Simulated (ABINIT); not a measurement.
**Beyond one shot: K2Se (Fm-3m)**

Wanted: G0W0 and self-consistent gaps of K2Se (Fm-3m), with the cost of the cycles.

Calculated with ABINIT 10.8.3; LDA and many-body steps on it, plane waves.

This is a report of a sequence of runs, with most program output left out.

### Step 1. Starting point

It takes space group Fm-3m (No. 225, cubic). The conventional cell has a = 7.676 Å, b = 7.676 Å, c = 7.676 Å, α = 90.00°, β = 90.00°, γ = 90.00°. K has 4 Se at 3.32 Å nearest. Nearest to Se lie 8 K at 3.32 Å. Farther neighbours and most contacts between anions are not listed.

The cell and positions come from the Crystallography Open Database and are kept as given unless a step says otherwise.

### Step 2. Empty states on the mesh, 2×2×2 mesh, 103 bands

This step: ABINIT 10.8.3; DFT, LDA, plane waves, norm-conserving pseudopotentials.

The sums over transitions need many empty states on a uniform mesh; this step solves for them.

run.abi

```
acell 3*1.0 Angstrom
rprim 
  0.000000000000 3.838000000000 3.838000000000
  3.838000000000 0.000000000000 3.838000000000
  3.838000000000 3.838000000000 0.000000000000
ntypat 2
znucl 19 34
natom 3
typat 1 1 2
xred 
  0.250000000000 0.250000000000 0.250000000000
  0.750000000000 0.750000000000 0.750000000000
  0.000000000000 0.000000000000 0.000000000000
pp_dirpath "pseudos"
pseudos "K.upf, Se.upf"
ecut 48
ngkpt 2 2 2
nshiftk 1
shiftk 0 0 0
kptopt 1
chksymbreak 0
iscf -2
irdden 1
istwfk *1
nband 103
nbdbuf 8
tolwfr 1e-09
nstep 60
prtvol 0
indata_prefix "in"
outdata_prefix "out"
tmpdata_prefix "tmp"
```

On the command line:

```
$ OMP_NUM_THREADS=1 mpirun -n 3 abinit run.abi > log
```

Run time: 46 s. Hardware: 3 MPI ranks of Arm Neoverse V1, shared host; peak memory 0.36 GiB; 2.3 min of CPU time.

Numbers from this step:

```yaml
gap: 1.896 eV
k_of_the_valence_top: 0.5, 0.5, 0
k_of_the_conduction_bottom: 0, 0, 0
least_direct_gap: 2.037 eV
k_points_computed: 3
lowest_point_of_the_top_converged_band_above_the_valence_top: 37.98 eV
```

On this mesh the gap is 1.896 eV.

The density comes from a self-consistent run that is not shown.

### Step 3. Screening, 2×2×2 mesh, 95 bands, screening to 106.1 eV

The RPA dielectric matrix is built and inverted for each q.

This step: RPA screening on LDA, plane waves, norm-conserving pseudopotentials.

run.abi, as its differences from that of step 2:

```diff
@@ -21,10 +21,11 @@
 chksymbreak 0
-iscf -2
-irdden 1
 istwfk *1
-nband 103
-nbdbuf 8
-tolwfr 1e-09
-nstep 60
-prtvol 0
+occopt 1
+irdwfk 1
+optdriver 3
+nband 95
+ecuteps 3.9
+inclvkb 2
+awtr 1
+symchi 1
 indata_prefix "in"
```

On the command line:

```
$ OMP_NUM_THREADS=1 mpirun -n 4 abinit run.abi > log
```

Run time: 18 s. Hardware: 4 MPI ranks; peak memory 1.3 GiB.

Numbers from this step:

- ε∞ with local fields, on this mesh, along the program's q direction: 4.533
- the same without local fields: 5.560
- plasma frequency: 22.63 eV
- plane waves in the screening matrix: 283

Local fields lower ε∞ by 18 %. On a Γ-centred mesh this coarse the value itself is usually too large, while a short band sum pulls it down.

### Step 4. G0W0

The self-energy is evaluated for the states that the input lists, and the levels follow from it, in one-shot runs by the linearised quasiparticle equation.

This step: G0W0 on LDA, plane waves, norm-conserving pseudopotentials.

run.abi, as its differences from that of step 3:

```diff
@@ -24,8 +24,17 @@
 irdwfk 1
-optdriver 3
+optdriver 4
 nband 95
+gwcalctyp 0
+ecutsigx 48
+symsigma 1
+nkptgw 2
+kptgw 
+  0.5000000000 0.5000000000 0.0000000000
+  0.0000000000 0.0000000000 0.0000000000
+bdgw 
+  20 23
+  19 24
 ecuteps 3.9
-inclvkb 2
-awtr 1
-symchi 1
+irdscr 1
+ppmodel 1
 indata_prefix "in"
```

Wall time 8.7 s (4 MPI ranks); peak memory 1.2 GiB; 34 s of CPU time.

Numbers from this step:

```yaml
g0w0_gap_on_the_points_computed: 3.103 eV
starting_gap_on_the_mesh: 1.896 eV
k_of_the_valence_top: 0.5, 0.5, 0
k_of_the_conduction_bottom: 0, 0, 0
z_at_the_valence_top: 0.794
z_at_the_conduction_bottom: 0.836
least_direct_g0w0_gap_on_the_computed_points: 3.215 eV
```

The gap on the mesh goes from 1.90 eV to 3.10 eV, a correction of +1.21 eV.

### Step 5. evGW0, cycle 1

This step: evGW0 on LDA, plane waves, norm-conserving pseudopotentials.

run.abi, as its differences from that of step 4:

```diff
@@ -26,12 +26,14 @@
 nband 95
-gwcalctyp 0
+gwcalctyp 10
 ecutsigx 48
 symsigma 1
-nkptgw 2
+nkptgw 3
 kptgw 
+  0.0000000000 0.0000000000 0.0000000000
+  0.5000000000 0.0000000000 0.0000000000
   0.5000000000 0.5000000000 0.0000000000
-  0.0000000000 0.0000000000 0.0000000000
 bdgw 
-  20 23
-  19 24
+  19 27
+  19 27
+  19 27
 ecuteps 3.9
```

The job ended after 18 s (4 MPI ranks; peak memory 1.7 GiB).

This step gave:

| Property | Result |
| --- | --- |
| quasiparticle gap on the points computed | 3.358 eV |
| gap of the density functional on the mesh | 1.896 eV |
| k of the valence top | 0.5, 0, 0 |
| k of the conduction bottom | 0, 0, 0 |
| Z at the valence top | 0.794 |
| Z at the conduction bottom | 0.836 |
| least direct quasiparticle gap on the computed points | 3.464 eV |

Against G0W0 in ABINIT (2×2×2 mesh, 95 bands, screening to 106.1 eV, Godby-Needs plasmon pole), the gap moves by +0.255 eV. This first cycle still uses the starting levels; it takes the full correction, at all points of the mesh, and its linearised value is 3.103 eV.

### Step 6. evGW0, cycle 2

The corrected levels of the last cycle go back in.

run.abi, as its differences from that of step 5:

```diff
@@ -41,2 +41,3 @@
 ppmodel 1
+irdqps 1
 indata_prefix "in"
```

The job ended after 18 s (4 MPI ranks; peak memory 1.7 GiB; 74 s of CPU time).

This step gave:

| Quantity | Value |
| --- | --- |
| quasiparticle gap on the points computed | 3.271 eV |
| gap of the density functional on the mesh | 1.896 eV |
| k of the valence top | 0.5, 0.5, 0 |
| k of the conduction bottom | 0, 0, 0 |
| least direct quasiparticle gap on the computed points | 3.382 eV |

Against the cycle before, the gap moves by −0.087 eV.

### Step 7. evGW0, cycle 3

run.abi is that of step 6.

The job ended after 19 s (4 MPI ranks; peak memory 1.7 GiB; 74 s of CPU time).

Numbers from this step:

```yaml
quasiparticle_gap_on_the_points_computed: 3.276 eV
gap_of_the_density_functional_on_the_mesh: 1.896 eV
k_of_the_valence_top: 0.5, 0.5, 0
k_of_the_conduction_bottom: 0, 0, 0
least_direct_quasiparticle_gap_on_the_computed_points: 3.386 eV
```

Against the cycle before, the gap moves by +0.005 eV.

### Step 8. Screening, 2×2×2 mesh, 95 bands, screening to 106.1 eV

This step: RPA screening on LDA, plane waves, norm-conserving pseudopotentials.

run.abi, as its differences from that of step 7:

```diff
@@ -24,20 +24,13 @@
 irdwfk 1
-optdriver 4
+optdriver 3
 nband 95
+ecuteps 3.9
+inclvkb 2
+awtr 1
+symchi 1
 gwcalctyp 10
-ecutsigx 48
-symsigma 1
-nkptgw 3
-kptgw 
-  0.0000000000 0.0000000000 0.0000000000
-  0.5000000000 0.0000000000 0.0000000000
-  0.5000000000 0.5000000000 0.0000000000
-bdgw 
-  19 27
-  19 27
-  19 27
-ecuteps 3.9
-irdscr 1
-ppmodel 1
-irdqps 1
+mbpt_sciss 1.391 eV
+nqptdm 1
+qptdm 
+  0 0 0
 indata_prefix "in"
```

It took 12 s on 4 MPI ranks; peak memory 1.3 GiB.

This step gave:

```
ε∞ with local fields, on this mesh, along the program's q direction : 3.613
the same without local fields                                       : 4.309
plasma frequency                                                    : 22.63 eV
plane waves in the screening matrix                                 : 283
```

This screening uses the functional's bands under a rigid shift, the mean opening of the cycle before.

### Step 9. Screening, 2×2×2 mesh, 95 bands, screening to 106.1 eV

This step: RPA screening on LDA from quasiparticle energies, plane waves, norm-conserving pseudopotentials.

run.abi, as its differences from that of step 8:

```diff
@@ -30,7 +30,8 @@
 symchi 1
+irdqps 1
 gwcalctyp 10
-mbpt_sciss 1.391 eV
-nqptdm 1
+nqptdm 2
 qptdm 
-  0 0 0
+  0.5000000000 0.0000000000 0.0000000000
+  0.5000000000 0.5000000000 0.0000000000
 indata_prefix "in"
```

mrgscr.stdin

```
2
merged
q0_SCR
out_SCR
1
```

On the command line:

```
$ OMP_NUM_THREADS=1 mpirun -n 4 abinit run.abi > log; mrgscr < mrgscr.stdin
```

It took 8.8 s on 4 MPI ranks; peak memory 1.2 GiB.

Numbers from this step:

| Item | Value |
| --- | --- |
| plasma frequency | 22.63 eV |
| plane waves in the screening matrix | 283 |

This screening reads the quasiparticle levels of the cycle before.

### Step 10. evGW, cycle 1

This step: evGW on LDA, plane waves, norm-conserving pseudopotentials.

run.abi, as its differences from that of step 9:

```diff
@@ -24,14 +24,20 @@
 irdwfk 1
-optdriver 3
+optdriver 4
 nband 95
-ecuteps 3.9
-inclvkb 2
-awtr 1
-symchi 1
-irdqps 1
 gwcalctyp 10
-nqptdm 2
-qptdm 
+ecutsigx 48
+symsigma 1
+nkptgw 3
+kptgw 
+  0.0000000000 0.0000000000 0.0000000000
   0.5000000000 0.0000000000 0.0000000000
   0.5000000000 0.5000000000 0.0000000000
+bdgw 
+  19 27
+  19 27
+  19 27
+ecuteps 3.9
+irdscr 1
+ppmodel 1
+irdqps 1
 indata_prefix "in"
```

On the command line:

```
$ OMP_NUM_THREADS=1 mpirun -n 4 abinit run.abi > log
```

Run time: 18 s. Hardware: 4 MPI ranks; peak memory 1.7 GiB.

Numbers from this step:

| Item | Value |
| --- | --- |
| quasiparticle gap on the points computed | 3.602 eV |
| gap of the density functional on the mesh | 1.896 eV |
| k of the valence top | 0.5, 0.5, 0 |
| k of the conduction bottom | 0, 0, 0 |
| least direct quasiparticle gap on the computed points | 3.712 eV |

Against G0W0 in ABINIT (2×2×2 mesh, 95 bands, screening to 106.1 eV, Godby-Needs plasmon pole), the gap moves by +0.499 eV.

### Step 11. Screening, 2×2×2 mesh, 95 bands, screening to 106.1 eV

This step: RPA screening on LDA, plane waves, norm-conserving pseudopotentials.

run.abi, as its differences from that of step 10:

```diff
@@ -24,20 +24,13 @@
 irdwfk 1
-optdriver 4
+optdriver 3
 nband 95
+ecuteps 3.9
+inclvkb 2
+awtr 1
+symchi 1
 gwcalctyp 10
-ecutsigx 48
-symsigma 1
-nkptgw 3
-kptgw 
-  0.0000000000 0.0000000000 0.0000000000
-  0.5000000000 0.0000000000 0.0000000000
-  0.5000000000 0.5000000000 0.0000000000
-bdgw 
-  19 27
-  19 27
-  19 27
-ecuteps 3.9
-irdscr 1
-ppmodel 1
-irdqps 1
+mbpt_sciss 1.729 eV
+nqptdm 1
+qptdm 
+  0 0 0
 indata_prefix "in"
```

Wall time 12 s (4 MPI ranks); peak memory 1.3 GiB.

Numbers from this step:

```
ε∞ with local fields, on this mesh, along the program's q direction : 3.471
the same without local fields                                       : 4.117
plasma frequency                                                    : 22.63 eV
plane waves in the screening matrix                                 : 283
```

This screening uses the functional's bands under a rigid shift, the mean opening of the cycle before.

### Step 12. Screening, 2×2×2 mesh, 95 bands, screening to 106.1 eV

This step: RPA screening on LDA from quasiparticle energies, plane waves, norm-conserving pseudopotentials.

run.abi, as its differences from that of step 11:

```diff
@@ -30,7 +30,8 @@
 symchi 1
+irdqps 1
 gwcalctyp 10
-mbpt_sciss 1.729 eV
-nqptdm 1
+nqptdm 2
 qptdm 
-  0 0 0
+  0.5000000000 0.0000000000 0.0000000000
+  0.5000000000 0.5000000000 0.0000000000
 indata_prefix "in"
```

mrgscr.stdin is that of step 9.

On the command line:

```
$ OMP_NUM_THREADS=1 mpirun -n 4 abinit run.abi > log; mrgscr < mrgscr.stdin
```

Wall time 8.8 s (4 MPI ranks); peak memory 1.2 GiB; 35 s of CPU time.

This step gave:

```yaml
plasma_frequency: 22.63 eV
plane_waves_in_the_screening_matrix: 283
```

This screening reads the quasiparticle levels of the cycle before.

### Step 13. evGW, cycle 2

This step: evGW on LDA, plane waves, norm-conserving pseudopotentials.

run.abi, as its differences from that of step 12:

```diff
@@ -24,14 +24,20 @@
 irdwfk 1
-optdriver 3
+optdriver 4
 nband 95
-ecuteps 3.9
-inclvkb 2
-awtr 1
-symchi 1
-irdqps 1
 gwcalctyp 10
-nqptdm 2
-qptdm 
+ecutsigx 48
+symsigma 1
+nkptgw 3
+kptgw 
+  0.0000000000 0.0000000000 0.0000000000
   0.5000000000 0.0000000000 0.0000000000
   0.5000000000 0.5000000000 0.0000000000
+bdgw 
+  19 27
+  19 27
+  19 27
+ecuteps 3.9
+irdscr 1
+ppmodel 1
+irdqps 1
 indata_prefix "in"
```

On the command line:

```
$ OMP_NUM_THREADS=1 mpirun -n 4 abinit run.abi > log
```

It took 18 s on 4 MPI ranks; peak memory 1.7 GiB; 73 s of CPU time.

This step gave:

```yaml
quasiparticle_gap_on_the_points_computed: 3.647 eV
gap_of_the_density_functional_on_the_mesh: 1.896 eV
k_of_the_valence_top: 0.5, 0.5, 0
k_of_the_conduction_bottom: 0, 0, 0
least_direct_quasiparticle_gap_on_the_computed_points: 3.758 eV
```

Against the cycle before, the gap moves by +0.045 eV.

### Step 14. Screening, 2×2×2 mesh, 95 bands, screening to 106.1 eV

This step: RPA screening on LDA, plane waves, norm-conserving pseudopotentials.

run.abi, as its differences from that of step 13:

```diff
@@ -24,20 +24,13 @@
 irdwfk 1
-optdriver 4
+optdriver 3
 nband 95
+ecuteps 3.9
+inclvkb 2
+awtr 1
+symchi 1
 gwcalctyp 10
-ecutsigx 48
-symsigma 1
-nkptgw 3
-kptgw 
-  0.0000000000 0.0000000000 0.0000000000
-  0.5000000000 0.0000000000 0.0000000000
-  0.5000000000 0.5000000000 0.0000000000
-bdgw 
-  19 27
-  19 27
-  19 27
-ecuteps 3.9
-irdscr 1
-ppmodel 1
-irdqps 1
+mbpt_sciss 1.775 eV
+nqptdm 1
+qptdm 
+  0 0 0
 indata_prefix "in"
```

Run time: 12 s. Hardware: 4 MPI ranks; peak memory 1.3 GiB; 46 s of CPU time.

This step gave:

| Quantity | Value |
| --- | --- |
| ε∞ with local fields, on this mesh, along the program's q direction | 3.453 |
| the same without local fields | 4.093 |
| plasma frequency | 22.63 eV |
| plane waves in the screening matrix | 283 |

This screening uses the functional's bands under a rigid shift, the mean opening of the cycle before.

### Step 15. Screening, 2×2×2 mesh, 95 bands, screening to 106.1 eV

This step: RPA screening on LDA from quasiparticle energies, plane waves, norm-conserving pseudopotentials.

run.abi, as its differences from that of step 14:

```diff
@@ -30,7 +30,8 @@
 symchi 1
+irdqps 1
 gwcalctyp 10
-mbpt_sciss 1.775 eV
-nqptdm 1
+nqptdm 2
 qptdm 
-  0 0 0
+  0.5000000000 0.0000000000 0.0000000000
+  0.5000000000 0.5000000000 0.0000000000
 indata_prefix "in"
```

mrgscr.stdin is that of step 12.

On the command line:

```
$ OMP_NUM_THREADS=1 mpirun -n 4 abinit run.abi > log; mrgscr < mrgscr.stdin
```

Elapsed: 8.9 s, on 4 MPI ranks; peak memory 1.2 GiB.

This step gave:

```yaml
plasma_frequency: 22.63 eV
plane_waves_in_the_screening_matrix: 283
```

This screening reads the quasiparticle levels of the cycle before.

### Step 16. evGW, cycle 3

This step: evGW on LDA, plane waves, norm-conserving pseudopotentials.

run.abi, as its differences from that of step 15:

```diff
@@ -24,14 +24,20 @@
 irdwfk 1
-optdriver 3
+optdriver 4
 nband 95
-ecuteps 3.9
-inclvkb 2
-awtr 1
-symchi 1
-irdqps 1
 gwcalctyp 10
-nqptdm 2
-qptdm 
+ecutsigx 48
+symsigma 1
+nkptgw 3
+kptgw 
+  0.0000000000 0.0000000000 0.0000000000
   0.5000000000 0.0000000000 0.0000000000
   0.5000000000 0.5000000000 0.0000000000
+bdgw 
+  19 27
+  19 27
+  19 27
+ecuteps 3.9
+irdscr 1
+ppmodel 1
+irdqps 1
 indata_prefix "in"
```

On the command line:

```
$ OMP_NUM_THREADS=1 mpirun -n 4 abinit run.abi > log
```

It took 18 s on 4 MPI ranks; peak memory 1.7 GiB.

This step gave:

```
quasiparticle gap on the points computed              : 3.652 eV
gap of the density functional on the mesh             : 1.896 eV
k of the valence top                                  : 0.5, 0.5, 0
k of the conduction bottom                            : 0, 0, 0
least direct quasiparticle gap on the computed points : 3.763 eV
```

Against the cycle before, the gap moves by +0.005 eV.

### Step 17. The runs together

Times are wall times on 4 MPI ranks of Arm Neoverse V1, shared host, good to a factor of about two. A run's time includes the screening step that it read.

| run | mesh | bands | screening cutoff (eV) | DFT gap (eV) | gap on the mesh (eV) | direct (eV) | ε∞ used | time |
| --- | --- | --- | --- | --- | --- | --- | --- | --- |
| G0W0 | 2×2×2 | 95 | 106.1 | 1.896 | 3.103 | 3.215 | 4.53 | 26 s |
| evGW0, cycle 1 | 2×2×2 | 95 | 106.1 | 1.896 | 3.358 | 3.464 | 4.53 | 36 s |
| evGW0, cycle 2 | 2×2×2 | 95 | 106.1 | 1.896 | 3.271 | 3.382 | 4.53 | 36 s |
| evGW0, cycle 3 | 2×2×2 | 95 | 106.1 | 1.896 | 3.276 | 3.386 | 4.53 | 36 s |
| evGW, cycle 1 | 2×2×2 | 95 | 106.1 | 1.896 | 3.602 | 3.712 | 3.61 | 39 s |
| evGW, cycle 2 | 2×2×2 | 95 | 106.1 | 1.896 | 3.647 | 3.758 | 3.47 | 39 s |
| evGW, cycle 3 | 2×2×2 | 95 | 106.1 | 1.896 | 3.652 | 3.763 | 3.45 | 39 s |

### Step 18. Results

- G0W0: 3.103 eV
- evGW0, cycle 1: 3.358 eV
- evGW0, cycle 2: 3.271 eV
- evGW0, cycle 3: 3.276 eV
- evGW, cycle 1: 3.602 eV
- evGW, cycle 2: 3.647 eV
- evGW, cycle 3: 3.652 eV
- known limits: not at the basis limit; no spin-orbit coupling; coarse k mesh

**Reading.** Only the bands that the input lists are updated; the others, empty or deep, keep the functional's energies or take a rigid shift. The evGW loop starts from the last levels of evGW0, so its cycles and time come on top of those. evGW0 ends at 3.28 eV, +0.17 eV from G0W0, after 3 cycles that took 56 s beside the first screening; the last moved the gap by 0.005 eV. evGW ends at 3.65 eV, +0.55 eV from G0W0, after 3 cycles that took 1.9 min beside the first screening; the last moved the gap by 0.005 eV. The first cycle of evGW0 takes the full correction, without the factor Z, so it overshoots the one-shot value. Bands and cutoff are finite, so the gap is not at the basis limit. The miss can reach some tenths of an eV and take either sign; the mesh is an error of its own. In the G0W0 runs levels were corrected at 2 k points alone, so a gap called «on the mesh» is the least over those, and an edge elsewhere would be missed. The 2×2×2 mesh is coarse for this cell, which bears on the long-range parts of exchange and screening. In the updated screening the q = 0 part is built from Kohn-Sham bands under a rigid shift, the other q from the quasiparticle levels. The many-body steps are scalar-relativistic: spin-orbit coupling is not in them.

[Paths, hosts, dates, memory and timing lines, banners, echoed tables and standing remarks are left out of the program output.]

[Logs are printed without paths, hosts, clocks, repeated set-up lines and the standing remarks that a program may print on its own settings, such as how far it seeks lower states.]

[Runs of the session that timed out or met a known fault of the program may be left out.]

[Hosts, paths, dates, database ids (printed as entryN), source tags and the programs' standing remarks are cut or masked in the printed files.]

[G0W0 gaps are taken among the corrected bands and points alone; a level outside them can change the order at an edge.]

[Where the unnamed code stands beside ABINIT at settings called matched, ABINIT's density can come from a denser mesh and the files from another edition; pairs whose starting gaps differed by over 0.03 eV were left out, so agreement reads better than it is.]
